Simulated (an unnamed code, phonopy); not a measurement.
## GaSb: free energy at 300 K against volume, fitted and tested on a withheld row

The database entry behind the starting cell differs from later determinations by our own check (about 0.4 % long), so it need not match the best structure at ambient conditions.

System: GaSb, 1 Ga and 1 Sb in the cell, space group F-43m. From the study “Grüneisen parameters and expansion of GaSb (F-43m)”.

Method: DFT LDA, scalar-relativistic, plane waves, PAW (unnamed code). Settings shared by all rows: cutoff 420 eV. The gap is near zero in part of this series and the runs use smearing, so partly filled states at the band edge can make or hide a soft mode on these k-meshes; denser meshes were not tried.

The table, with one value held back:

| volume (Å³/atom) | free energy at 300 K (meV/atom) |
| --- | --- |
| 26.831 | 6.98 |
| 27.245 | 2.63 |
| 27.66 | 0.59 |
| 28.075 | 0.65 |
| 28.49 | ? |
| 29.043 | 8.10 |

**Question.** Fit the rows given and predict the free energy at 300 K at volume = 28.49 Å³/atom.

**Law.** Energy against volume follows the Birch–Murnaghan form, which is a polynomial in the Eulerian strain: second order (which fixes B′ at 4), a parabola in t = (V/28.075)^(−2/3) − 1. In symbols, E = c0 + c1 t + c2 t², with free energy at 300 K in meV/atom.

**Fit.** Least squares on 5 rows gives c0 = 0.63617, c1 = -106.346 and c2 = 10196.7.

| volume (Å³/atom) | t | computed | fit | computed − fit |
| --- | --- | --- | --- | --- |
| 26.831 | 0.030675 | 6.98 | 6.969 | 0.011 |
| 27.245 | 0.020208 | 2.63 | 2.651 | -0.021 |
| 27.66 | 0.0099776 | 0.59 | 0.590 | 0.000 |
| 28.075 | 0 | 0.65 | 0.636 | 0.014 |
| 29.043 | -0.022345 | 8.10 | 8.104 | -0.004 |

The slope vanishes at t = 0.005215, so the minimum lies at V = 28.075 × (1 + t)^(−3/2) = 27.86 Å³/atom. There B = V d²E/dV² = (4/9)(1 + t)² (d²E/dt²) / V = 52.7 GPa.

**Prediction.** At volume = 28.49 Å³/atom, t = -0.0097347, so the law predicts 2.638 meV/atom. The computed value is 2.65 meV/atom, 0.012 above the prediction. The row lies between fitted rows, so this is an interpolation. The miss is about equal to the rms residual of the fit, 0.012.

Measured cost of this study's runs, whether or not they are used above (unnamed code, LDA, GaSb, 2 atoms, cutoff 420 eV), all on 4 threads of Arm Neoverse V2, shared host:

| run | k-mesh | q-mesh | runs | wall time |
| --- | --- | --- | --- | --- |
| SCF | 6×6×6 | – | 1 | 0.96 s |
| cell relaxation | 12×12×12 | – | 2 | 6.2 to 6.3 s each |
| DFPT phonons | 12×12×12 | 4×4×4 | 6 | 5.1 to 5.6 min each |
| SCF | 12×12×12 | – | 5 | 1.3 to 2.4 s each |

[Hosts, paths, dates, database ids (printed as entryN), source tags and the programs' standing remarks are cut or masked in the printed files.]

[A step with changed settings may run another functional than the one named; its input shows which.]
